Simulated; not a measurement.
# Angle-resolved view of monolayer CdCl2, part 3 of 3

Wanted: the bands by layer, the work function or ionisation potential, and valence spectra of monolayer CdCl2.

DFT, PBEsol, plane-wave PAW, default files, scalar-relativistic (the session's first sound run).

So far, gap on the k-mesh (eV): step 3 (relaxation) 3.70; step 4 (bands by layer) 3.70.

## (5) With spin–orbit coupling

This step: DFT, PBEsol, plane-wave PAW, default files, with spin-orbit coupling.

Spin–orbit coupling splits and shifts levels of heavy atoms, so the bands are solved again with spinors.

The input, input.yaml:

```yaml
crystal:
  lattice:
    - [3.8842339574, 0.0, 0.0]
    - [0.0, 3.8842339574, 0.0]
    - [0.0, 0.0, 17.8748574511]
  atoms:
    - { symbol: Cl, position: [0.5, 0.0, 0.5844364629] }
    - { symbol: Cd, position: [0.5, 0.5, 0.5] }
    - { symbol: Cl, position: [0.0, 0.5, 0.4155635371] }
kpoints:
  mp_grid: { grid: [8, 8, 1] }
  band_path:
    path: [[0.5, 0.5, 0.0], [0.0, 0.0, 0.0], [0.5, 0.0, 0.0], [0.5, 0.5, 0.0]]
    npoints: 20
scf:
  occupations: { method: fermi_dirac, width: 0.02 }
  n_extra_bands: 16
hamiltonian:
  xc: pbesol
  pseudopotentials: { kind: paw_fr }
output:
  forces: true
  write_potential: true
  volumetric_format: []
  fatbands: true
magnetization:
  noncollinear: true
  spin_orbit: true
```

Launch:

```sh
$ dft run input.yaml --threads 2 --pin off --max-ram 4096MiB --backend cpu --events-out ev --progress --plain --runs-dir out
```

Numbers of over 12 decimals in the logs are rounded to 6 here.

Output:

```text
[...]
non-collinear run that drives no moment, with spin-orbit: no starting moment large enough to seed its density (crystal.atoms[].spin), no starting occupations that ask for one, no magnetisation constraint and no magnetic field, so the semilocal B_xc is pinned to zero
Crystal: 3 atoms, lattice volume = 269.683 Å³
Basis set: ecut = 420 eV, 5339 PW (Γ), exchange–correlation on 54×54×240 points (8 copies of the dense FFT grid, shifted against one another)
Bands: 50, of which v1, the nominal top of the filled ones, is band 34 counted from 1 (33 counted from 0)
Symmetry: 8 space group operations + 8 with time reversal
[...]
k-points: 15 of 64
Projection manifold: j_resolved (fully-relativistic pseudo-atomic orbitals)
[...]
SCF iter   1: F=—  HF=-10311.987223 eV  |F-HF|=—  |Δ(HF+E_count)|=         —  Δρ=1.78e-2  dr2=2.05e0  dr2_m=0.00e0 (ungated)  ethr=3.10e-3  |M|=0.00e0 ∫|m|=0.00e0 μB  |m|>n=0.0e0 m-floor=0.0e0 τ_xc=0.0e0  β_m=0.30  ⟨swp⟩=11.1  Hψ=4554  notcnv=0  defer=50
[...]
spin=Noncollinear: Resta preconditioning applied to the charge; magnetization (m_x, m_y, m_z) channels mix plain (no charge-response kernel on spin).
SCF iter   2: F=—  HF=-10311.449682 eV  |F-HF|=—  |Δ(HF+E_count)|=   5.38e-1  Δρ=9.45e-3  dr2=4.07e-1  dr2_m=0.00e0 (ungated)  ethr=3.10e-3  |M|=0.00e0 ∫|m|=0.00e0 μB  |m|>n=0.0e0 m-floor=0.0e0 τ_xc=0.0e0  β_m=0.41  ⟨swp⟩=2.9  Hψ=1168  notcnv=0  defer=154
[...]
SCF iter   8: F=-10311.322137 eV  HF=-10311.322137 eV  |F-HF|=4.34e-9  |Δ(HF+E_count)|=   6.04e-8  Δρ=1.51e-6  dr2=4.51e-9  dr2_m=0.00e0 (ungated)  ethr=2.94e-10  |M|=0.00e0 ∫|m|=0.00e0 μB  |m|>n=0.0e0 m-floor=0.0e0 τ_xc=0.0e0  ⟨swp⟩=10.1  Hψ=4902  notcnv=0
SCF 1 converged in 8 iterations: F = -10311.322137 eV  dr2 = 4.51e-9
[...]
SCF converged after 8 iterations
Magnetization: |M| = 0.0000 μB,  M = (+0.0000, +0.0000, +0.0000) μB
Absolute magnetization: 0.0000 μB (∫|m|)
  site 0: m = (+0.0000, +0.0000, +0.0000) μB, |m| = 0.0000 μB  (R = 1.01 Å)
  site 1: m = (+0.0000, +0.0000, +0.0000) μB, |m| = 0.0000 μB  (R = 1.01 Å)
  site 2: m = (+0.0000, +0.0000, +0.0000) μB, |m| = 0.0000 μB  (R = 1.01 Å)
Free energy (F): -10311.322137 eV
[...]
Internal energy: -10311.322137 eV  (E = F + TS)
E sigma→0 (E₀):  -10311.322137 eV
Fermi energy:    -2.754744 eV
[...]
--- Forces (eV/Å), atoms counted from 1 ---
  atom   1  Cl     0.00000000     0.00000000     0.02399620
  atom   2  Cd     0.00000000     0.00000000     0.00000000
  atom   3  Cl     0.00000000     0.00000000    -0.02399620
  max |Σ_I F_I| component: 6.94e-18 eV/Å
--- Band table (eV; the first three rows and the last of 15) ---
  k-point 0: bands = [... 30 lower, -4.6533, -4.6533, -4.6034, -4.6034, -0.9266, -0.9266, 1.3597, 1.3597, ... 12 higher]
  k-point 1: bands = [... 30 lower, -4.8071, -4.7985, -4.6359, -4.6230, -0.6811, -0.6722, 1.6905, 1.7162, ... 12 higher]
  k-point 2: bands = [... 30 lower, -5.0499, -5.0217, -4.6568, -4.6401, -0.1957, -0.1802, 2.4411, 2.5083, ... 12 higher]
  k-point 14: bands = [... 30 lower, -5.6367, -5.6367, -5.5196, -5.5196, 1.4045, 1.4045, 2.0120, 2.0120, ... 12 higher]
```

The job ended after 92 s (2 threads of Intel Xeon Platinum 8259CL at 2.50GHz (Skylake/Cascade Lake), shared host; peak memory 1.2 GiB).

This step gave:

* free energy: -10311.3221 eV
* Fermi energy: -2.755 eV
* gap on the k-mesh: 3.677 eV
* gap on the path: 3.677 eV
* least direct gap on the path: 3.677 eV
* valence top on path: 0 eV
* ionisation potential, upper face: 7.845 eV
* upper vacuum level less the lowest empty level (Kohn–Sham affinity): 4.168 eV
* ionisation potential, lower face: 7.845 eV

The electronic bands at the labelled points (eV, zero at the valence-band maximum; v1 is the highest filled band, c1 the lowest empty one):

| point | v4 | v3 | v2 | v1 |
| --- | --- | --- | --- | --- |
| M | -1.03 | -1.03 | -0.92 | -0.92 |
| halfway | -0.54 | -0.52 | -0.45 | -0.40 |
| Γ | -0.05 | -0.05 | 0.00 | 0.00 |
| halfway | -0.45 | -0.42 | -0.05 | -0.04 |
| X | -0.59 | -0.59 | -0.10 | -0.10 |
| halfway | -0.77 | -0.76 | -0.56 | -0.55 |
| M | -1.03 | -1.03 | -0.92 | -0.92 |

Side by side:

| quantity | this run | base run | difference |
| --- | --- | --- | --- |
| ionisation potential, upper face (eV) | 7.845 | 7.8739 | -0.0289 |
| upper vacuum level less the lowest empty level (Kohn–Sham affinity) (eV) | 4.1682 | 4.1699 | -0.00170 |
| gap on the k-mesh (eV) | 3.6768 | 3.7039 | -0.0271 |

## (6) Before relaxation

This step: DFT, PBEsol, plane-wave PAW, default files, scalar-relativistic.

The unrelaxed cell shows how much of the result comes from relaxation.

The input, input.yaml:

```yaml
crystal:
  lattice:
    - [4.07707569, 0.0, 0.0]
    - [0.0, 4.07707569, 0.0]
    - [0.0, 0.0, 17.8748574511]
  atoms:
    - { symbol: Cl, position: [0.5, 0.0, 0.580416234] }
    - { symbol: Cd, position: [0.5, 0.5, 0.5] }
    - { symbol: Cl, position: [0.0, 0.5, 0.419583766] }
kpoints:
  mp_grid: { grid: [6, 6, 1] }
scf:
  occupations: { method: fermi_dirac, width: 0.02 }
  n_extra_bands: 8
hamiltonian:
  xc: pbesol
  pseudopotentials: { kind: paw }
output:
  forces: true
  write_potential: true
  volumetric_format: []
  efg: { contact_densities: true }
  dos:
    projected: true
    de: 0.05
    e_range: [-30, 12]
    method: { smearing: { sigma: 0.12, scheme: gaussian } }
  eigenstates:
    kpoints:
      - [0.5, 0.5, 0.0]
      - [0.475, 0.475, 0.0]
      - [0.45, 0.45, 0.0]
      - [0.425, 0.425, 0.0]
      - [0.4, 0.4, 0.0]
      - [0.375, 0.375, 0.0]
      # [... 40 more points ...]
      - [0.5, 0.42857143, 0.0]
      - [0.5, 0.46428571, 0.0]
    e_range: [-8.0, 6.0]
    unfold:
      supercell_matrix: [[1, 0, 0], [0, 1, 0], [0, 0, 1]]
      layers:
        axis: 3
        edges: [0.195806, 0.439688, 0.459792, 0.540208, 0.560312, 0.804194]
```

Output:

```text
[...]
Crystal: 3 atoms, lattice volume = 297.126 Å³
Basis set: ecut = 420 eV, 5851 PW (Γ), exchange–correlation on 60×60×240 points (8 copies of the dense FFT grid, shifted against one another)
Bands: 25, of which v1, the nominal top of the filled ones, is band 17 counted from 1 (16 counted from 0)
Symmetry: 8 space group operations
[...]
k-points: 10 of 36
[...]
SCF iter   1: F=—  HF=-10308.658437 eV  |F-HF|=—  |Δ(HF+E_count)|=         —  Δρ=2.01e-3  dr2=1.48e-2  ethr=1.77e-3  ⟨swp⟩=8.8  Hψ=1463  notcnv=0
[...]
SCF iter   6: F=-10308.655053 eV  HF=-10308.655053 eV  |F-HF|=2.36e-10  |Δ(HF+E_count)|=   7.64e-7  Δρ=5.25e-6  dr2=9.56e-8  ethr=2.94e-10  ⟨swp⟩=15.4  Hψ=2005  notcnv=0
SCF 1 converged in 6 iterations: F = -10308.655053 eV  dr2 = 9.56e-8
[...]
SCF converged after 6 iterations
Free energy (F): -10308.655053 eV
[...]
Internal energy: -10308.655053 eV  (E = F + TS)
E sigma→0 (E₀):  -10308.655053 eV
Fermi energy:    -3.158668 eV
[...]
--- Forces (eV/Å), atoms counted from 1 ---
  atom   1  Cl     0.00000000     0.00000000    -0.15646064
  atom   2  Cd    -0.00000000     0.00000000     0.00000000
  atom   3  Cl     0.00000000     0.00000000     0.15646064
  max |Σ_I F_I| component: 5.55e-17 eV/Å
[...]
atom   1  Cl V_zz =   -13.001214   η = 0.8392   by run symmetry: allowed
            electrostatic potential = -1765.720675 V   contact ρ = 24018.447096 e/Å³
  atom   2  Cd V_zz =    +2.117983   η = 0.0000   by run symmetry: allowed
            electrostatic potential = -7692.685926 V   contact ρ = 1034351.183879 e/Å³
  atom   3  Cl V_zz =   -13.001214   η = 0.8392   by run symmetry: allowed
            electrostatic potential = -1765.720675 V   contact ρ = 24018.447096 e/Å³
--- Band table (eV; the first three rows and the last of 10) ---
  k-point 0: bands = [... 13 lower, -5.9823, -5.2442, -4.9903, -4.9903, -1.3611, 0.9335, 2.6795, 2.8524, ... 4 higher]
  k-point 1: bands = [... 13 lower, -5.9086, -5.3009, -5.1647, -4.9983, -0.9949, 1.4332, 2.7831, 3.0131, ... 4 higher]
  k-point 2: bands = [... 13 lower, -5.7495, -5.5277, -5.3268, -5.0251, -0.4578, 2.3205, 2.8340, 3.5803, ... 4 higher]
  k-point 9: bands = [... 13 lower, -6.0656, -6.0656, -5.8083, -5.6007, 1.0054, 1.9245, 1.9245, 4.7442, ... 4 higher]
```

Run time: 15 s. Hardware: 2 threads; peak memory 0.63 GiB.

Numbers from this step:

| Property | Result |
| --- | --- |
| free energy | -10308.6551 eV |
| Fermi energy | -3.159 eV |
| gap on the k-mesh | 3.629 eV |
| share of occupied states in no projected shell | 0.0073 of the occupied states in the window |
| ionisation potential, upper face | 7.935 eV |
| upper vacuum level less the lowest empty level (Kohn–Sham affinity) | 4.306 eV |
| ionisation potential, lower face | 7.935 eV |

A(k,E), total over k along the path and E. Zero: valence-band maximum.

Ten even steps from '0' (0.03 eV⁻¹) to '9' (3.96 eV⁻¹), each cell a mean:
```
221000001210001220000000000122
333210000023332000000000002333
000122100000000000000001221000
000000220000000001222222000000
000000002210001222100000000000
000000000123332100000000000000
000000000000000000000000000000
000000000000000000000000000000
000000000000000000000000000000
000000000000000000000000000000
000000000000000000000000000000
000001123456665443333322100000
445677887765556778889988876544
998765445566666544333345556899
444444443211111233333333455444
111111112333333311000000000011
000123321000000123211011110000
333210000000000000122222222333
000000000000000000000000000000
000000000000000000000000000000
000000000000000000000000000000
444433322221112222333333344444
```
Columns: k along the path (Å⁻¹) from 0 to 2.63; rows upwards: E (eV) from -5.87 to 6.79.

Peaks of A(k,E) at the labelled points: for each region the eleven nearest the zero at most, each over 6 % of that point's highest, and the highest may be left out; weight and spread sum the levels within three half widths or 0.3 eV, so near peaks share levels. Peaks of the spectral function, the first 40 of 43 rows:

| point | weight on | E (eV) | A (1/eV) | weight near the peak | rms spread of levels (eV) |
| --- | --- | --- | --- | --- | --- |
| M | total | -3.35 | 2.193 | 1 | 0 |
| M | total | -1.65 | 2.522 | 1 | 0 |
| M | total | -1.07 | 5.148 | 3 | 0.121 |
| M | total | -0.83 | 4.021 | 4 | 0.195 |
| M | total | 5.99 | 2.236 | 1 | 0 |
| M | top | -3.35 | 0.573 | 0.262 | 0 |
| M | top | -1.65 | 0.889 | 0.365 | 0 |
| M | top | -1.07 | 1.452 | 0.885 | 0.126 |
| M | top | -0.81 | 1.354 | 1.281 | 0.197 |
| M | top | 5.99 | 0.531 | 0.237 | 0 |
| M | middle | -3.35 | 0.65 | 0.294 | 0 |
| M | middle | -1.65 | 0.348 | 0.116 | 0 |
| M | middle | -1.07 | 1.353 | 0.726 | 0.102 |
| M | middle | 5.99 | 0.893 | 0.403 | 0 |
| Γ | total | -2.13 | 2.238 | 1 | 0 |
| Γ | total | -0.99 | 4.466 | 2 | 0 |
| Γ | total | -0.01 | 4.923 | 3 | 0.12 |
| Γ | total | 3.63 | 2.151 | 1 | 0 |
| Γ | total | 5.93 | 2.148 | 1 | 0 |
| Γ | top | -2.13 | 0.578 | 0.255 | 0 |
| Γ | top | -0.99 | 1.507 | 0.678 | 0 |
| Γ | top | -0.01 | 1.802 | 1.036 | 0.112 |
| Γ | top | 3.63 | 0.491 | 0.227 | 0 |
| Γ | top | 5.93 | 0.712 | 0.332 | 0 |
| Γ | middle | -2.13 | 0.725 | 0.33 | 0 |
| Γ | middle | -0.99 | 0.732 | 0.323 | 0 |
| Γ | middle | -0.25 | 0.68 | 0.455 | 0.126 |
| Γ | middle | -0.03 | 0.607 | 0.455 | 0.126 |
| Γ | middle | 3.63 | 0.661 | 0.309 | 0 |
| Γ | middle | 5.93 | 0.322 | 0.15 | 0 |
| X | total | -3.19 | 2.186 | 1 | 0 |
| X | total | -1.65 | 2.291 | 1 | 0 |
| X | total | -0.55 | 5.415 | 3 | 0.078 |
| X | total | -0.07 | 2.701 | 2 | 0.213 |
| X | total | 4.73 | 2.133 | 1 | 0 |
| X | top | -3.19 | 0.237 | 0.104 | 0 |
| X | top | -1.65 | 0.713 | 0.304 | 0 |
| X | top | -0.57 | 2.599 | 1.547 | 0.081 |
| X | top | 4.73 | 0.616 | 0.289 | 0 |
| X | middle | -3.19 | 0.551 | 0.248 | 0 |

From the valence-band maximum. Table of planar mean, electrostatic potential by z:

z (Å), planar mean, electrostatic potential (eV) and a bar from the least value:
```
      0.0       7.94 ##############################
      0.5       7.94 ##############################
      1.0       7.94 ##############################
      1.5       7.94 ##############################
      2.0       7.94 ##############################
      2.5       7.94 ##############################
      3.0       7.94 ##############################
      3.5       7.94 ##############################
      4.0       7.94 ##############################
      4.5       7.93 ##############################
      5.0       7.93 ##############################
      5.5       7.90 ##############################
      6.0       7.76 #############################
      6.5       6.96 ###########################
      7.0       3.13 #############
      7.5      -0.22 #
      8.0       0.47 ###
      8.5       0.42 ###
      9.0      -0.44 
      9.5       0.73 ####
     10.0       0.13 ##
     10.5       0.21 ##
     11.0       4.44 #################
     11.5       7.30 ############################
     12.0       7.82 ##############################
     12.5       7.91 ##############################
     13.0       7.93 ##############################
     13.5       7.93 ##############################
     14.0       7.94 ##############################
     14.5       7.94 ##############################
     15.0       7.94 ##############################
     15.5       7.94 ##############################
     16.0       7.94 ##############################
     16.5       7.94 ##############################
     17.0       7.94 ##############################
     17.5       7.94 ##############################
```

Side by side:

| quantity | this run | base run | difference |
| --- | --- | --- | --- |
| ionisation potential, upper face (eV) | 7.9353 | 7.8739 | 0.0614 |
| upper vacuum level less the lowest empty level (Kohn–Sham affinity) (eV) | 4.3062 | 4.1699 | 0.136 |
| gap on the k-mesh (eV) | 3.6291 | 3.7039 | -0.0748 |

The two runs differ clearly in the upper vacuum level less the lowest empty level (Kohn–Sham affinity): 4.31 eV against 4.17 eV.

## (7) Spin texture

This step: DFT, PBEsol, plane-wave PAW, default files, with spin-orbit coupling.

With spinors each state has a spin direction, which spin-resolved photoemission measures; a small grid round the zone centre shows its winding.

The input, input.yaml:

```yaml
crystal:
  lattice:
    - [3.8842339574, 0.0, 0.0]
    - [0.0, 3.8842339574, 0.0]
    - [0.0, 0.0, 17.8748574511]
  atoms:
    - { symbol: Cl, position: [0.5, 0.0, 0.5844364629] }
    - { symbol: Cd, position: [0.5, 0.5, 0.5] }
    - { symbol: Cl, position: [0.0, 0.5, 0.4155635371] }
kpoints:
  mp_grid: { grid: [8, 8, 1] }
  band_path:
    path:
      - [-0.0927293, -0.0927293, 0.0]
      - [-0.0695469, -0.0927293, 0.0]
      - [-0.0463646, -0.0927293, 0.0]
      - [-0.0231823, -0.0927293, 0.0]
      - [0.0, -0.0927293, 0.0]
      - [0.0231823, -0.0927293, 0.0]
      # [... 73 more points ...]
      - [0.0695469, 0.0927293, 0.0]
      - [0.0927293, 0.0927293, 0.0]
    npoints: 1
scf:
  occupations: { method: fermi_dirac, width: 0.02 }
  n_extra_bands: 16
hamiltonian:
  xc: pbesol
  pseudopotentials: { kind: paw_fr }
output:
  forces: true
  write_potential: true
  volumetric_format: []
  fatbands: true
magnetization:
  noncollinear: true
  spin_orbit: true
```

Output:

```text
[...]
Crystal: 3 atoms, lattice volume = 269.683 Å³
Basis set: ecut = 420 eV, 5339 PW (Γ), exchange–correlation on 54×54×240 points (8 copies of the dense FFT grid, shifted against one another)
Bands: 50, of which v1, the nominal top of the filled ones, is band 34 counted from 1 (33 counted from 0)
Symmetry: 8 space group operations + 8 with time reversal
[...]
k-points: 15 of 64
Projection manifold: j_resolved (fully-relativistic pseudo-atomic orbitals)
[...]
SCF iter   1: F=—  HF=-10311.987223 eV  |F-HF|=—  |Δ(HF+E_count)|=         —  Δρ=1.78e-2  dr2=2.05e0  dr2_m=0.00e0 (ungated)  ethr=3.10e-3  |M|=0.00e0 ∫|m|=0.00e0 μB  |m|>n=0.0e0 m-floor=0.0e0 τ_xc=0.0e0  β_m=0.30  ⟨swp⟩=11.1  Hψ=4554  notcnv=0  defer=50
[...]
SCF iter   8: F=-10311.322137 eV  HF=-10311.322137 eV  |F-HF|=4.34e-9  |Δ(HF+E_count)|=   6.04e-8  Δρ=1.51e-6  dr2=4.51e-9  dr2_m=0.00e0 (ungated)  ethr=2.94e-10  |M|=0.00e0 ∫|m|=0.00e0 μB  |m|>n=0.0e0 m-floor=0.0e0 τ_xc=0.0e0  ⟨swp⟩=10.1  Hψ=4902  notcnv=0
SCF 1 converged in 8 iterations: F = -10311.322137 eV  dr2 = 4.51e-9
[...]
SCF converged after 8 iterations
Magnetization: |M| = 0.0000 μB,  M = (+0.0000, +0.0000, +0.0000) μB
Absolute magnetization: 0.0000 μB (∫|m|)
  site 0: m = (+0.0000, +0.0000, +0.0000) μB, |m| = 0.0000 μB  (R = 1.01 Å)
  site 1: m = (+0.0000, +0.0000, +0.0000) μB, |m| = 0.0000 μB  (R = 1.01 Å)
  site 2: m = (+0.0000, +0.0000, +0.0000) μB, |m| = 0.0000 μB  (R = 1.01 Å)
Free energy (F): -10311.322137 eV
[...]
Internal energy: -10311.322137 eV  (E = F + TS)
E sigma→0 (E₀):  -10311.322137 eV
Fermi energy:    -2.754744 eV
[...]
--- Forces (eV/Å), atoms counted from 1 ---
  atom   1  Cl     0.00000000     0.00000000     0.02399620
  atom   2  Cd     0.00000000     0.00000000     0.00000000
  atom   3  Cl     0.00000000     0.00000000    -0.02399620
  max |Σ_I F_I| component: 6.94e-18 eV/Å
--- Band table (eV; the first three rows and the last of 15) ---
  k-point 0: bands = [... 30 lower, -4.6533, -4.6533, -4.6034, -4.6034, -0.9266, -0.9266, 1.3597, 1.3597, ... 12 higher]
  k-point 1: bands = [... 30 lower, -4.8071, -4.7985, -4.6359, -4.6230, -0.6811, -0.6722, 1.6905, 1.7162, ... 12 higher]
  k-point 2: bands = [... 30 lower, -5.0499, -5.0217, -4.6568, -4.6401, -0.1957, -0.1802, 2.4411, 2.5083, ... 12 higher]
  k-point 14: bands = [... 30 lower, -5.6367, -5.6367, -5.5196, -5.5196, 1.4045, 1.4045, 2.0120, 2.0120, ... 12 higher]
```

Elapsed: 1.8 min, on 2 threads; peak memory 1.4 GiB.

Numbers from this step:

| Property | Result |
| --- | --- |
| free energy | -10311.3221 eV |
| Fermi energy | -2.755 eV |
| gap on the k-mesh | 3.677 eV |
| ionisation potential, upper face | 7.845 eV |
| upper vacuum level less the lowest empty level (Kohn–Sham affinity) | 4.168 eV |
| ionisation potential, lower face | 7.845 eV |

Band 30 along the map's middle row and column:

| kx (1/Å) | ky (1/Å) | E (eV) | <σx> | <σy> | <σz> |
| --- | --- | --- | --- | --- | --- |
| 0.00 | -0.15 | -0.49 | -0.99 | 0.00 | 0.00 |
| 0.00 | -0.11 | -0.48 | -0.99 | 0.00 | 0.00 |
| 0.00 | -0.07 | -0.48 | -0.99 | 0.00 | 0.00 |
| 0.00 | -0.04 | -0.49 | -0.99 | 0.00 | 0.00 |
| -0.15 | 0.00 | -0.49 | 0.00 | -0.99 | 0.00 |
| -0.11 | 0.00 | -0.48 | 0.00 | -0.99 | 0.00 |
| -0.07 | 0.00 | -0.48 | 0.00 | -0.99 | 0.00 |
| -0.04 | 0.00 | -0.49 | 0.00 | -0.99 | 0.00 |
| 0.00 | 0.00 | -0.49 | -0.36 | -0.87 | -0.30 |
| 0.04 | 0.00 | -0.49 | 0.00 | 0.99 | 0.00 |
| 0.07 | 0.00 | -0.48 | 0.00 | 0.99 | 0.00 |
| 0.11 | 0.00 | -0.48 | 0.00 | 0.99 | 0.00 |
| 0.15 | 0.00 | -0.49 | 0.00 | 0.99 | 0.00 |
| 0.00 | 0.04 | -0.49 | 0.99 | 0.00 | 0.00 |
| 0.00 | 0.07 | -0.48 | 0.99 | 0.00 | 0.00 |
| 0.00 | 0.11 | -0.48 | 0.99 | 0.00 | 0.00 |
| 0.00 | 0.15 | -0.49 | 0.99 | 0.00 | 0.00 |

Over the map, band 30 has a mean tangential spin of +0.00, a mean radial spin of -0.00 and a mean |σz| of 0.00. Bands are counted by energy, so a crossing mixes characters, and in degenerate pairs only the sum is defined.

## (8) Outcome

```
ionisation potential          : 7.87 eV
electron affinity (Kohn–Sham) : 4.17 eV
```

In words: The valence top of monolayer CdCl2 lies 7.87 eV below the vacuum and the lowest empty level 4.17 eV without spin–orbit coupling (7.84 and 4.17 eV with it). The gap on the path is direct at Γ. The scalar-relativistic gap is 0.79 eV wider than in the crystal as given, the usual direction, since the bands that disperse along the stacking narrow in few sheets; relaxation of the sheet may add to it. At 1486.7 eV the valence spectrum has its highest listed peak within 13 eV at 6.2 eV (Cd 4d). The shell named is the one with most of the intensity, cross sections included, not always the one with most states there. In the main run, from 1486.7 eV towards hard X-rays the Cl 3s share grows by 30 points, as its cross section falls more slowly with photon energy than those of the shells it gains on. With spin-orbit coupling on, the ionisation potential moves from 7.87 to 7.84 eV. With the starting cell and positions, the ionisation potential moves from 7.87 to 7.94 eV. The structure comes from a computed Materials Project entry, not from a measurement. Semilocal functionals put filled localised shells such as Cd 4d too near the top of the filled states. The affinity uses the Kohn–Sham gap, which is too small, so the true affinity is lower and the true ionisation potential usually higher.

[Logs are printed without paths, hosts, clocks, repeated set-up lines and the standing remarks that a program may print on its own settings, such as how far it seeks lower states.]

[Hosts, paths, dates, database ids (printed as entryN), source tags and the programs' standing remarks are cut or masked in the printed files.]

[Maps of the electrostatic potential energy from the program leave out the sawtooth potential of an applied field or a dipole correction, so their vacuum need not be flat; work functions include it.]
